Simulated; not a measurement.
# Collinear magnetic orders of LaFeAsO

Does LaFeAsO prefer parallel or opposed moments?

Method: PBEsol; plane-wave spin-polarised DFT, collinear, default PAW files, self-consistent single point.

### Step 1. The structure

Symmetry: P4/nmm, No. 129, tetragonal system. The conventional cell has a = 4.035 Å, b = 4.035 Å, c = 8.741 Å, α = 90.00°, β = 90.00°, γ = 90.00°. Nearest to La lie 4 O at 2.37 Å. Nearest to Fe lie 4 As at 2.41 Å. Nearest to As lie 4 Fe at 2.41 Å. Nearest to O lie 4 La at 2.37 Å. Farther neighbours and most contacts between anions are not listed.

### Step 2. Order 1, typed as ferro ++

The first start has every moment pointing the same way.

Input file input.yaml:

```yaml
crystal:
  lattice:
    - [4.03533, 0.0, 0.0]
    - [0.0, 4.03533, 0.0]
    - [0.0, 0.0, 8.7409]
  atoms:
    - { symbol: La, position: [0.5, 0.0, 0.14154] }
    - { symbol: La, position: [0.0, 0.5, 0.85846] }
    - { symbol: Fe, position: [0.0, 0.0, 0.5], spin: 2.8 }
    - { symbol: Fe, position: [0.5, 0.5, 0.5], spin: 2.8 }
    - { symbol: As, position: [0.5, 0.0, 0.6512] }
    - { symbol: As, position: [0.0, 0.5, 0.3488] }
    - { symbol: O, position: [0.0, 0.0, 0.0] }
    - { symbol: O, position: [0.5, 0.5, 0.0] }
magnetization:
  spin_polarized: true
kpoints:
  mp_grid: { grid: [12, 12, 6] }
hamiltonian:
  xc: pbesol
scf:
  occupations: { method: fermi_dirac, width: 0.05 }
  lower_state_search: "off"
checkpoint:
  write: ground.run
  compress: false
  write_wavefunctions: false
  write_every: 100000
```

Started as:

```console
> dft run input.yaml --threads 8 --pin off --max-ram 15360MiB --backend cpu --events-out ev --progress --plain --runs-dir out
```

Numbers of over 12 decimals in the logs are rounded to 6 here.

What it wrote:

```text
Engine: dft, x86_64-unknown-linux-gnu
Pseudopotentials: kind: paw
Pseudopotential: La, paw, valence charge 11, recommended cutoff 420 eV (normal), La.paw
Pseudopotential: Fe, paw, valence charge 16, recommended cutoff 420 eV (normal), Fe.paw
Pseudopotential: As, paw, valence charge 15, recommended cutoff 420 eV (normal), As.paw
Pseudopotential: O, paw, valence charge 6, recommended cutoff 420 eV (normal), O.paw
Functional definition: PBEsol
  exchange = pbesol_x
  correlation = pbesol_c
Crystal: 8 atoms, lattice volume = 142.336 Å³
Basis set: ecut = 420 eV, 2773 PW (Γ)
Bands: 61, of which v1, the nominal top of the filled ones, is band 48 counted from 1 (47 counted from 0)
Symmetry: 16 space group operations
Space group: P4/nmm (ITA 129), of the structure as read, at distance tolerance 5.2e-5 Å
Magnetic group: BNS 129.411 (UNI 1071), of the structure as read, at distance tolerance 5.2e-5 Å
k-points: 112 of 864
Non-local potential: La, projectors of the file, l = 0: 3, l = 1: 2, l = 2: 2, l = 3: 3
Non-local potential: Fe, projectors of the file, l = 0: 3, l = 1: 2, l = 2: 3, l = 3: 1
Non-local potential: As, projectors of the file, l = 0: 2, l = 1: 2, l = 2: 3, l = 3: 1
Non-local potential: O, projectors of the file, l = 0: 2, l = 1: 2, l = 2: 1
PAW form: soft (Blöchl's): semilocal exchange-correlation on the pseudo side does not see the compensation charge
PAW frozen core: La, regenerated for the run's functional, and the local potential with it (the file was generated under x = pbe(κ = 0.804, μ = 0.219515), c = pbe(β = 0.066725))
PAW frozen core: Fe, regenerated for the run's functional, and the local potential with it (the file was generated under x = pbe(κ = 0.804, μ = 0.219515), c = pbe(β = 0.066725))
PAW frozen core: As, regenerated for the run's functional, and the local potential with it (the file was generated under x = pbe(κ = 0.804, μ = 0.219515), c = pbe(β = 0.066725))
PAW frozen core: O, regenerated for the run's functional, and the local potential with it (the file was generated under x = pbe(κ = 0.804, μ = 0.219515), c = pbe(β = 0.066725))
PAW one-centre angular grid: La, 590 points (default); XC on 64 Gauss nodes
PAW one-centre angular grid: Fe, 590 points (default); XC on 64 Gauss nodes
PAW one-centre angular grid: As, 590 points (default); XC on 64 Gauss nodes
PAW one-centre angular grid: O, 110 points (default); XC on 64 Gauss nodes
Initial density: superposition of atomic densities (chi_scale 0.1, normalization cell, long waves kept (reshape's long-wave potential 0.64 eV rms))
Starting moments: Σ|m| = 5.6 μB on 2 of 8 sites
Initial wavefunctions: pseudopotential atomic-orbital guess
Functional: x = pbesol(κ = 0.804, μ = 0.123457), c = pbesol(β = 0.046)
SCF iter   1: F=—  HF=-31979.884116 eV  |F-HF|=—  |Δ(HF+E_count)|=         —  Δρ=1.10e-1 (↑4.81e-2 ↓1.10e-1)  dr2=5.66e1  dr2_m=3.91e0  M=2.570 μB ∫|m|=3.128 μB  β_m=0.30  ethr=3.10e-3  ⟨swp⟩=5.8  Hψ=49987  notcnv=0  defer=8
preconditioner: auto → Kerker (q_TF=auto, 2.555 Å⁻¹)  [metal: Δε(μ)=0.002 eV  Ē_g=8.990 eV  σ=0.050 eV  W_gap=0.01  n_scr=38 (ndim 8)  ℏωp=23.3 eV  f_vac=0.000  D(μ)=9.44/eV (n_scr^D=92)]
spin=Collinear: Kerker preconditioning applied to the charge; magnetization (m = ρ↑ − ρ↓) channel mixes plain (no charge-response kernel on spin).
SCF iter   2: F=—  HF=-31978.496809 eV  |F-HF|=—  |Δ(HF+E_count)|=    1.39e0  Δρ=5.65e-2 (↑5.65e-2 ↓3.53e-2)  dr2=8.37e0  dr2_m=2.31e-1  M=4.042 μB ∫|m|=4.399 μB  β_m=0.30  ethr=3.10e-3  ⟨swp⟩=3.9  Hψ=30612  notcnv=0  defer=1015
SCF iter   3: F=—  HF=-31977.652475 eV  |F-HF|=—  |Δ(HF+E_count)|=   8.44e-1  Δρ=2.55e-2 (↑2.05e-2 ↓2.55e-2)  dr2=4.06e0  dr2_m=5.11e-1  M=3.294 μB ∫|m|=3.866 μB  β_m=0.30  ethr=3.10e-3  ⟨swp⟩=3.0  Hψ=29017  notcnv=0  defer=1046
SCF iter   4: F=—  HF=-31977.450700 eV  |F-HF|=—  |Δ(HF+E_count)|=   2.02e-1  Δρ=1.90e-2 (↑1.53e-2 ↓1.90e-2)  dr2=2.44e0  dr2_m=3.01e-1  M=3.230 μB ∫|m|=3.821 μB  β_m=0.30  ethr=3.10e-3  ⟨swp⟩=2.1  Hψ=16820  notcnv=0  defer=1084
SCF iter   5: F=—  HF=-31977.169072 eV  |F-HF|=—  |Δ(HF+E_count)|=   2.82e-1  Δρ=9.48e-3 (↑8.45e-3 ↓9.48e-3)  dr2=3.78e-1  dr2_m=7.93e-2  M=3.363 μB ∫|m|=3.938 μB  β_m=1.00  ethr=2.55e-3  ⟨swp⟩=3.3  Hψ=20068  notcnv=0  defer=1123
SCF iter   6: F=—  HF=-31977.167461 eV  |F-HF|=—  |Δ(HF+E_count)|=   1.61e-3  Δρ=7.97e-3 (↑2.44e-3 ↓7.97e-3)  dr2=3.62e-1  dr2_m=1.91e-2  M=3.138 μB ∫|m|=3.820 μB  β_m=0.30  ethr=3.94e-4  ⟨swp⟩=2.9  Hψ=17856  notcnv=0  defer=1141
SCF iter   7: F=—  HF=-31977.120891 eV  |F-HF|=—  |Δ(HF+E_count)|=   4.66e-2  Δρ=4.39e-3 (↑4.39e-3 ↓4.17e-3)  dr2=4.03e-2  dr2_m=1.69e-2  M=3.105 μB ∫|m|=3.799 μB  β_m=0.30  ethr=3.77e-4  ⟨swp⟩=4.6  Hψ=19908  notcnv=0  defer=1142
Mixer restart at iter 7: flushing history
spin-set hold released at iteration 7 (site moments contracting): the magnetisation degrees of freedom join the quasi-Newton model from the next iteration; the mixer history was flushed
SCF iter   8: F=—  HF=-31977.122971 eV  |F-HF|=—  |Δ(HF+E_count)|=   2.08e-3  Δρ=4.91e-3 (↑4.21e-3 ↓4.91e-3)  dr2=3.59e-2  dr2_m=2.35e-2  M=3.029 μB ∫|m|=3.736 μB  β_m=0.65  ethr=4.20e-5  ⟨swp⟩=2.4  Hψ=17434  notcnv=0  defer=1110
SCF iter   9: F=—  HF=-31977.136572 eV  |F-HF|=—  |Δ(HF+E_count)|=   1.36e-2  Δρ=7.18e-3 (↑7.18e-3 ↓3.41e-3)  dr2=2.64e-2  dr2_m=3.47e-2  M=2.815 μB ∫|m|=3.539 μB  β_m=0.82  ethr=3.74e-5  ⟨swp⟩=2.2  Hψ=16690  notcnv=0  defer=1110
[...]
SCF iter  40: F=—  HF=-31977.220113 eV  |F-HF|=—  |Δ(HF+E_count)|=   7.77e-2  Δρ=1.24e-2 (↑1.24e-2 ↓7.69e-3)  dr2=4.67e-2  dr2_m=1.21e-1  M=1.570 μB ∫|m|=2.302 μB  ethr=1.04e-6  ⟨swp⟩=1.8  Hψ=46583  notcnv=0
Mixer restart at iter 40: flushing history
iteration 40: the SCF's residuals had fallen too slowly under its mixing. It goes on by minimising its free energy, and can end on another state than longer mixing would; under `scf.algorithm: density_mixing` no SCF does so, but by `scf.convergence.dm_fallback`
SCF iter  41: F=—  HF=-31977.270681 eV  |F-HF|=—  |Δ(HF+E_count)|=   5.06e-2  Δρ=8.53e-3 (↑8.53e-3 ↓8.12e-3)  dr2=1.90e-2  dr2_m=8.94e-2  M=1.213 μB ∫|m|=1.870 μB  ethr=1.04e-6  ⟨swp⟩=10.2  Hψ=123547  notcnv=0
SCF iter  42: F=—  HF=-31977.323580 eV  |F-HF|=—  |Δ(HF+E_count)|=   5.29e-2  Δρ=1.80e-3 (↑1.80e-3 ↓3.94e-4)  dr2=3.82e-3  dr2_m=8.04e-4  M=0.619 μB ∫|m|=0.910 μB  ethr=1.04e-6  ⟨swp⟩=7.9  Hψ=85472  notcnv=0
SCF iter  43: F=—  HF=-31977.323001 eV  |F-HF|=—  |Δ(HF+E_count)|=   5.79e-4  Δρ=4.33e-4 (↑3.94e-4 ↓4.33e-4)  dr2=1.93e-4  dr2_m=2.03e-4  M=0.608 μB ∫|m|=0.884 μB  ethr=1.04e-6  ⟨swp⟩=4.7  Hψ=76463  notcnv=0
SCF iter  44: F=—  HF=-31977.323072 eV  |F-HF|=—  |Δ(HF+E_count)|=   7.15e-5  Δρ=9.83e-5 (↑4.12e-5 ↓9.83e-5)  dr2=1.15e-5  dr2_m=5.72e-6  M=0.580 μB ∫|m|=0.835 μB  ethr=2.01e-7  ⟨swp⟩=5.1  Hψ=69854  notcnv=0
SCF iter  45: F=—  HF=-31977.323076 eV  |F-HF|=—  |Δ(HF+E_count)|=   3.88e-6  Δρ=6.84e-6 (↑5.36e-6 ↓6.84e-6)  dr2=3.97e-8  dr2_m=3.76e-8  M=0.573 μB ∫|m|=0.823 μB  ethr=1.04e-10  ⟨swp⟩=5.2  Hψ=50795  notcnv=0
SCF iter  46: F=—  HF=-31977.323076 eV  |F-HF|=—  |Δ(HF+E_count)|=   1.27e-8  Δρ=1.42e-6 (↑1.42e-6 ↓1.24e-6)  dr2=1.20e-9  dr2_m=2.11e-9  M=0.573 μB ∫|m|=0.822 μB  ethr=4.14e-11  ⟨swp⟩=1.1  Hψ=36013  notcnv=0
SCF iter  47: F=-31977.323076 eV  HF=-31977.323076 eV  |F-HF|=4.37e-11  |Δ(HF+E_count)|=   1.26e-9  Δρ=2.42e-7 (↑2.24e-7 ↓2.42e-7)  dr2=6.38e-11  dr2_m=6.61e-11  M=0.573 μB ∫|m|=0.822 μB  ethr=1.25e-12  ⟨swp⟩=1.4  Hψ=36776  notcnv=0
SCF iter  48: F=-31977.323076 eV  HF=-31977.323076 eV  |F-HF|=4.00e-11  |Δ(HF+E_count)|=    0.00e0  Δρ=2.42e-7 (↑2.24e-7 ↓2.42e-7)  dr2=6.39e-11  dr2_m=6.61e-11  M=0.573 μB ∫|m|=0.822 μB  ethr=1.00e-12  ⟨swp⟩=1.5  Hψ=37048  notcnv=0
SCF 1 converged in 48 iterations: F = -31977.323076 eV  dr2 = 6.39e-11
  greatest PAW one-centre occupation: 1.001 electrons in one spin orbital (limit 2), on the Fe atom at site 3 (counted from 0), in its partial waves of l = 1
SCF converged after 48 iterations
Magnetization: 0.5726 μB (48.2863 up, 47.7137 down)
Absolute magnetization: 0.8214 μB (∫|ρ↑−ρ↓|, with the PAW one-centre terms)
Spin contamination: 0.0163 ħ² per cell (⟨S²⟩ above its minimum at these occupations)
Per-site moments (μB) at R_I (Å): [(-0.00262021, 0.976293), (-0.00262021, 0.976293), (0.335200, 0.994943), (0.335200, 0.994943), (-0.024273, 0.994943), (-0.024273, 0.994943), (-0.0024449, 0.976293), (-0.0024449, 0.976293)]
Free energy (F): -31977.323076 eV
Harris-Foulkes:  -31977.323076 eV  (|F-HF|=4.00e-11)
Internal energy: -31977.290813 eV  (E = F + TS)
E sigma→0 (E₀):  -31977.306945 eV
Entropy (-TS):   -0.032264 eV (-4.033 meV/atom)
Fermi energy:    12.340924 eV
--- Per-component energies (eV) ---
  E_band       = -1019.802490
  E_kinetic    = 1646.321213
  E_local      = -12635.276973  (includes V_loc(G=0)·N_el)
  E_nonlocal   = -602.414045
  E_hartree    = 5928.066321
  E_xc         = -814.805153
  E_vxc        = -943.977561  (∫ρ·V_xc dr)
  E_paw        = -17221.640071  (= ΣΔE_a)
  E_vpaw       = -340.594427  (= ΣTr[D̂ρ^β])
  E_aug_tail   = 0.006350  (compensation charges beyond the density's cutoff)
  E_ewald      = -8280.249310
  E_core_change = 2.700855  (= ΣΔE_core)
  E_smearing   = -0.032264  (= −TS)
  E_closure    = 0.000000  (closes the sum)
  Σ components = -31977.323076   (vs F -31977.323076, Δ=0.00e0)
--- Band table (eV; the first three rows and the last of 224) ---
  k-point 0 ↑: bands = [... 44 lower, 11.9302, 12.1471, 12.3124, 12.3124, 12.7911, 13.2780, 14.3225, 14.4698, ... 9 higher]
  k-point 1 ↑: bands = [... 44 lower, 11.9555, 12.1469, 12.3136, 12.3136, 12.7911, 13.1583, 14.1711, 14.5672, ... 9 higher]
  k-point 2 ↑: bands = [... 44 lower, 12.0231, 12.1464, 12.3163, 12.3163, 12.7911, 12.9201, 13.9912, 14.4699, ... 9 higher]
  k-point 111 ↓: bands = [... 44 lower, 11.0876, 11.0876, 11.9869, 11.9869, 12.3422, 12.3422, 13.2580, 13.2580, ... 9 higher]
```

The job ended after 3 min (8 threads of AMD EPYC 7B13 (Zen 3), shared host; peak memory 4.8 GiB).

Site moment by atom:

```
atom  site moment (μB)
 La1            -0.003
 La2            -0.003
 Fe3             0.335
 Fe4             0.335
 As5            -0.024
 As6            -0.024
  O7            -0.002
  O8            -0.002
```

The run ends ferromagnetic, with moments up to 0.335 μB.

### Step 3. Run 2 (antiferro +−)

Opposed moments come next; the k mesh has the same density, so that energies compare.

Edit input.yaml of step 2 so:

```diff
@@ -9,3 +9,3 @@
     - { symbol: Fe, position: [0.0, 0.0, 0.5], spin: 2.8 }
-    - { symbol: Fe, position: [0.5, 0.5, 0.5], spin: 2.8 }
+    - { symbol: Fe, position: [0.5, 0.5, 0.5], spin: -2.8 }
     - { symbol: As, position: [0.5, 0.0, 0.6512] }
```

What it wrote:

```text
[...]
Crystal: 8 atoms, lattice volume = 142.336 Å³
Basis set: ecut = 420 eV, 2773 PW (Γ)
Bands: 61, of which v1, the nominal top of the filled ones, is band 48 counted from 1 (47 counted from 0)
Symmetry: 8 space group operations
[...]
k-points: 112 of 864 (time reversal used)
[...]
Starting moments: Σ|m| = 5.6 μB on 2 of 8 sites
Starting magnetic order: antiferromagnet; an inversion exchanges its spin sublattices: spin-degenerate at every k-point
[...]
SCF iter   1: F=—  HF=-31980.153215 eV  |F-HF|=—  |Δ(HF+E_count)|=         —  Δρ=7.42e-2 (↑7.42e-2 ↓7.42e-2)  dr2=4.04e1  dr2_m=2.96e0  M=0.000 μB ∫|m|=3.408 μB  β_m=0.30  ethr=3.10e-3  ⟨swp⟩=6.0  Hψ=51268  notcnv=0  defer=4
[...]
SCF iter  24: F=-31977.467929 eV  HF=-31977.467929 eV  |F-HF|=5.24e-8  |Δ(HF+E_count)|=   2.64e-8  Δρ=3.00e-6 (↑3.00e-6 ↓2.44e-6)  dr2=4.71e-8  dr2_m=6.71e-10  M=-0.000 μB ∫|m|=4.121 μB  ethr=1.04e-10  ⟨swp⟩=1.3  Hψ=27516  notcnv=0
SCF 1 converged in 24 iterations: F = -31977.467929 eV  dr2 = 4.71e-8
[...]
SCF converged after 24 iterations
Magnetization: -0.0000 μB (48.0000 up, 48.0000 down)
Absolute magnetization: 4.1257 μB (∫|ρ↑−ρ↓|, with the PAW one-centre terms)
[...]
Per-site moments (μB) at R_I (Å): [(-3.92071462294587e-8, 0.976293), (-3.9207145570979164e-8, 0.976293), (1.823627, 0.994943), (-1.823674, 0.994943), (4.322368404996153e-7, 0.994943), (4.322368408268958e-7, 0.994943), (-0.00517873, 0.976293), (0.00517856, 0.976293)]
Free energy (F): -31977.467929 eV
[...]
Internal energy: -31977.420367 eV  (E = F + TS)
E sigma→0 (E₀):  -31977.444148 eV
Entropy (-TS):   -0.047562 eV (-5.945 meV/atom)
Fermi energy:    12.472069 eV
[...]
```

Elapsed: 36 s, on 8 threads; peak memory 1.7 GiB; 4.6 min of CPU time.

Site moment by atom:

```csv
atom,site moment (μB)
La1,0.00
La2,0.00
Fe3,1.82
Fe4,-1.82
As5,0.00
As6,0.00
O7,-0.01
O8,0.01
```

The run ends antiferromagnetic, with moments up to 1.82 μB, 18.1 meV an atom below the first run in free energy.

[end of part 1 of 2]

[Logs and program files are shortened in this print: banners, set-up blocks, solver, clock and traceback lines can be left out without a mark of their own.]

[Logs are printed without paths, hosts, clocks, repeated set-up lines and the standing remarks that a program may print on its own settings, such as how far it seeks lower states.]

[Hosts, paths, dates, database ids (printed as entryN), source tags and the programs' standing remarks are cut or masked in the printed files.]

[Where a cell is said to come from a database of computed structures, the database is the Materials Project.]
